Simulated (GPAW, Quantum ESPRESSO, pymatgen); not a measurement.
# Which functional reproduces the cell of YRh2?

A determination of YRh2 (Zeitschrift fuer Metallkunde 64 197 1973; from the Crystallography Open Database) has the symmetry Fd-3m by its coordinates and, in the standard setting, a = 7.4980 Å; the temperature isn't stated. Of 2 other database entries left by a screen for date, conditions and known doubts (one for each paper, copies merged, outliers from papers on other subjects dropped), 1 agrees within 0.3 % on the edges; their volumes differ by -1.6 to -0.4 %. The calculations give a static lattice, without the thermal and zero-point expansion that the measured cell holds, so a cell somewhat smaller than measured can be the better one. The base settings aren't converged: a higher cutoff moves the PBEsol volume by +0.5 %. How near does each level of theory come, and at what cost?

Program: Quantum ESPRESSO 7.5. Level of theory: plane-wave DFT, scalar-relativistic, without spin-orbit coupling; levels PBEsol, LDA, vdW-DF-cx, rVV10 and PBEsol-D3(BJ), program as each step says. Results are calculated unless marked as measured.

This is a report of a sequence of runs, with most program output left out.

**1. Starting point**

The structure is cubic, space group Fd-3m (No. 227). Conventional cell: a = 7.498 Å, b = 7.498 Å, c = 7.498 Å, α = 90.00°, β = 90.00°, γ = 90.00°. Nearest to Y lie 12 Rh at 3.11 Å and 4 Y at 3.25 Å. Nearest to Rh lie 6 Rh at 2.65 Å and 6 Y at 3.11 Å. Farther neighbours are not listed.

**2. PBEsol, the base run (Quantum ESPRESSO, GBRV 1.5 ultrasoft)**

The work starts with PBEsol at the base settings of this series. The cutoff is 544 eV.

File pw.in:

```
&control
  calculation = 'vc-relax'
  pseudo_dir = './'
  outdir = './tmp'
  disk_io = 'none'
  tstress = .true.
  tprnfor = .true.
  forc_conv_thr = 3.89e-04
  etot_conv_thr = 1.0e-4
  nstep = 60
/
&system
  ibrav = 0
  nat = 6
  ntyp = 2
  ecutwfc = 40
  ecutrho = 240
  occupations = 'smearing'
  smearing = 'fd'
  degauss = 0.00367
/
&electrons
  conv_thr = 3.0e-08
  mixing_beta = 0.4
  electron_maxstep = 120
/
&ions
/
&cell
  press_conv_thr = 0.15
/
ATOMIC_SPECIES
  Y 88.906 y_pbesol_v1.4.uspp.F.UPF
  Rh 102.906 rh_pbesol_v1.4.uspp.F.UPF
CELL_PARAMETERS angstrom
  0.00000000 3.74900000 3.74900000
  3.74900000 0.00000000 3.74900000
  3.74900000 3.74900000 0.00000000
ATOMIC_POSITIONS crystal
  Y 0.00000000 0.00000000 0.00000000
  Y 0.25000000 0.25000000 0.25000000
  Rh 0.62500000 0.62500000 0.62500000
  Rh 0.12500000 0.62500000 0.62500000
  Rh 0.62500000 0.62500000 0.12500000
  Rh 0.62500000 0.12500000 0.62500000
K_POINTS automatic
  8 8 8 0 0 0
```

Command:

```
> OMP_NUM_THREADS=1 mpirun -n 4 pw.x -nk 4 -in pw.in > pw.x.log
```

Elapsed: 7.4 min, on 4 MPI ranks of AMD EPYC 7571, shared host; peak memory 0.73 GiB.

The steps of the relaxation:

```tsv
step	energy less that of the first step (eV)	largest force (eV/Å)	volume (Å³)
1	0.0000	0.0000	105.38
2	-0.0388	0.0000	102.92
3	-0.0390	0.0000	102.70
4	-0.0390	0.0000	102.72
5	-0.0225	0.0000	102.72
```

```tsv
conventional cell, symmetrised	before	after	change
a (Å)	7.498	7.434	-0.8 %
b (Å)	7.498	7.434	-0.8 %
c (Å)	7.498	7.434	-0.8 %
volume (Å³/atom)	17.56	17.12	-2.5 %
```

Final coordinates:

```
Y Rh
1.0
     0.00000    3.71717    3.71717
     3.71717    0.00000    3.71717
     3.71717    3.71717    0.00000
Y Rh
2 4
Direct
  0.00000 0.00000 0.00000
  0.25000 0.25000 0.25000
  0.62500 0.62500 0.62500
  0.12500 0.62500 0.62500
  0.62500 0.62500 0.12500
  0.62500 0.12500 0.62500
```

Quantum ESPRESSO ends a cell relaxation with one calculation on a basis chosen anew, whose energy isn't comparable with those of the walk. The program keeps the symmetry of the start, so no distortion to lower symmetry was tested.

Conventional cell: a = 7.4343 Å (-0.85 %); volume 17.120 Å³ an atom.

The last calculation, on a fresh basis, leaves -0.35 GPa. That residue limits the comparison, and a cutoff test may show a larger error.

PBEsol: volume error -2.5 %.

**3. LDA**

The local density approximation comes next; it usually gives cells that are too small.

pw.in, as its differences from that of step 2:

```diff
@@ -32,4 +32,4 @@
 ATOMIC_SPECIES
-  Y 88.906 y_pbesol_v1.4.uspp.F.UPF
-  Rh 102.906 rh_pbesol_v1.4.uspp.F.UPF
+  Y 88.906 y_lda_v1.4.uspp.F.UPF
+  Rh 102.906 rh_lda_v1.4.uspp.F.UPF
 CELL_PARAMETERS angstrom
```

The job ended after 7.7 min (4 MPI ranks; peak memory 0.7 GiB; 31 min of CPU time).

Conventional cell: a = 7.3783 Å (-1.60 %); volume 16.736 Å³ an atom.

The last calculation, on a fresh basis, leaves -0.59 GPa. That residue limits the comparison, and a cutoff test may show a larger error.

LDA: volume error -4.7 %, against -2.5 % for PBEsol; the edges move by 0.75 % at most.

**4. vdW-DF-cx**

vdW-DF-cx is a nonlocal functional that holds dispersion in the density itself; it runs on the PBE potentials.

pw.in, as its differences from that of step 3:

```diff
@@ -20,2 +20,3 @@
   degauss = 0.00367
+  input_dft = 'vdw-df-cx'
 /
@@ -32,4 +33,4 @@
 ATOMIC_SPECIES
-  Y 88.906 y_lda_v1.4.uspp.F.UPF
-  Rh 102.906 rh_lda_v1.4.uspp.F.UPF
+  Y 88.906 y_pbe_v1.4.uspp.F.UPF
+  Rh 102.906 rh_pbe_v1.4.uspp.F.UPF
 CELL_PARAMETERS angstrom
```

The job ended after 8.6 min (4 MPI ranks; peak memory 1.1 GiB).

Conventional cell: a = 7.4424 Å (-0.74 %); volume 17.177 Å³ an atom.

The last calculation, on a fresh basis, leaves -0.33 GPa. That residue limits the comparison, and a cutoff test may show a larger error.

vdW-DF-cx: volume error -2.2 %, against -2.5 % for PBEsol; the edges move by 0.11 % at most.

**5. rVV10**

rVV10 joins a stiff exchange to a nonlocal correlation term; it runs on the PBE potentials.

pw.in, as its differences from that of step 4:

```diff
@@ -20,3 +20,3 @@
   degauss = 0.00367
-  input_dft = 'vdw-df-cx'
+  input_dft = 'rvv10'
 /
```

It took 9.9 min on 4 MPI ranks; peak memory 1.1 GiB.

Conventional cell: a = 7.5732 Å (+1.00 %); volume 18.098 Å³ an atom.

The last calculation, on a fresh basis, leaves +0.51 GPa. That residue limits the comparison, and a cutoff test may show a larger error.

rVV10: volume error +3.0 %, against -2.5 % for PBEsol; the edges move by 1.87 % at most.

**6. LDA (GPAW)**

Another program, GPAW, with other potentials tests how much of the LDA result belongs to the implementation.

An ASE script drives it: GPAW 26.7.0, plane waves to 700 eV, k-mesh 8×8×8, Fermi–Dirac 0.05 eV, symmetry fixed, BFGS on atoms and cell to 0.01 eV/Å.

Command:

```
> OMP_NUM_THREADS=1 mpirun -n 4 gpaw python run.py > run.log
```

Conventional cell: a = 7.3886 Å (-1.46 %); volume 16.807 Å³ an atom.

LDA (GPAW): volume error -4.3 %, against -4.7 % for LDA; the edges move by 0.14 % at most.

**7. PBEsol-D3(BJ)**

A dispersion term is added to PBEsol, to see how much it pulls the cell in.

pw.in, as its differences from that of step 5:

```diff
@@ -20,3 +20,5 @@
   degauss = 0.00367
-  input_dft = 'rvv10'
+  vdw_corr = 'dft-d3'
+  dftd3_version = 4
+  dftd3_threebody = .false.
 /
@@ -33,4 +35,4 @@
 ATOMIC_SPECIES
-  Y 88.906 y_pbe_v1.4.uspp.F.UPF
-  Rh 102.906 rh_pbe_v1.4.uspp.F.UPF
+  Y 88.906 y_pbesol_v1.4.uspp.F.UPF
+  Rh 102.906 rh_pbesol_v1.4.uspp.F.UPF
 CELL_PARAMETERS angstrom
```

Command:

```
> OMP_NUM_THREADS=1 mpirun -n 4 pw.x -nk 4 -in pw.in > pw.x.log
```

The job ended after 7.6 min (4 MPI ranks; peak memory 0.76 GiB; 30 min of CPU time).

Conventional cell: a = 7.3641 Å (-1.79 %); volume 16.640 Å³ an atom.

The last calculation, on a fresh basis, leaves -0.64 GPa. That residue limits the comparison, and a cutoff test may show a larger error.

PBEsol-D3(BJ): volume error -5.3 %, against -2.5 % for PBEsol; the edges move by 0.94 % at most.

**8. All runs together**

```tsv
run	Δa (%)	ΔV (%)	wall time
PBEsol	-0.85	-2.5	7.4 min
LDA	-1.60	-4.7	7.7 min
vdW-DF-cx	-0.74	-2.2	8.6 min
rVV10	+1.00	+3.0	9.9 min
LDA (GPAW)	-1.46	-4.3	—
PBEsol-D3(BJ)	-1.79	-5.3	7.6 min
```

Quantum ESPRESSO times are on 4 MPI ranks of AMD EPYC 7571, shared host.

**9. Outcome**

| Item | Value |
| --- | --- |
| measured volume | 17.564 Å³ an atom |
| range over the levels shown, base settings | -5.3 to +3.0 % |
| a, vdW-DF-cx | 7.4424 Å (measured 7.4980 Å) |

**Reading.** Among the levels shown here at base settings, second runs of a level in another program or with other potentials apart, nearest the measured volume is vdW-DF-cx (-2.2 %) and furthest PBEsol-D3(BJ) (-5.3 %). Thermal and zero-point motion add to the measured volume, from a few tenths of a percent in stiff or open networks to a few percent in soft salts, soft metals and crystals of the lightest elements, and a static lattice lacks it, so the fair target lies somewhat below the measured value, by an amount that wasn't calculated. The other entries differ from the reference by up to 1.6 % in volume. The order among levels that lie close together is therefore not settled, and convergence was looked at for the base level at most. PBEsol adds 2.2 points of volume to LDA, and both lie below the measurement. Dispersion changes the volume by -2.7 points in PBEsol-D3(BJ). LDA (GPAW) lands +0.4 points from the LDA run in Quantum ESPRESSO; its own cutoff and mesh weren't tested, and the base cutoff isn't converged. A further PBEsol run with a higher cutoff moved an edge by 0.15 % and the volume by +0.5 %, so the base settings aren't converged to better than that, and agreement or rank within it isn't safe. Among the Quantum ESPRESSO levels shown, wall times run from 7.4 min (PBEsol) to 9.9 min (rVV10); they depend on the number of relaxation steps and on a shared host as well as on the functional. The series held 10 more runs that this account leaves out, of which 2 used unsound settings on purpose and 2 others didn't finish. Their results may lie outside the ranges given here.

[Logs are printed without paths, hosts, clocks, repeated set-up lines and the standing remarks that a program may print on its own settings, such as how far it seeks lower states.]

[Hosts, paths, dates, database ids (printed as entryN), source tags and the programs' standing remarks are cut or masked in the printed files.]

[Quantum ESPRESSO's closing line is left out.]
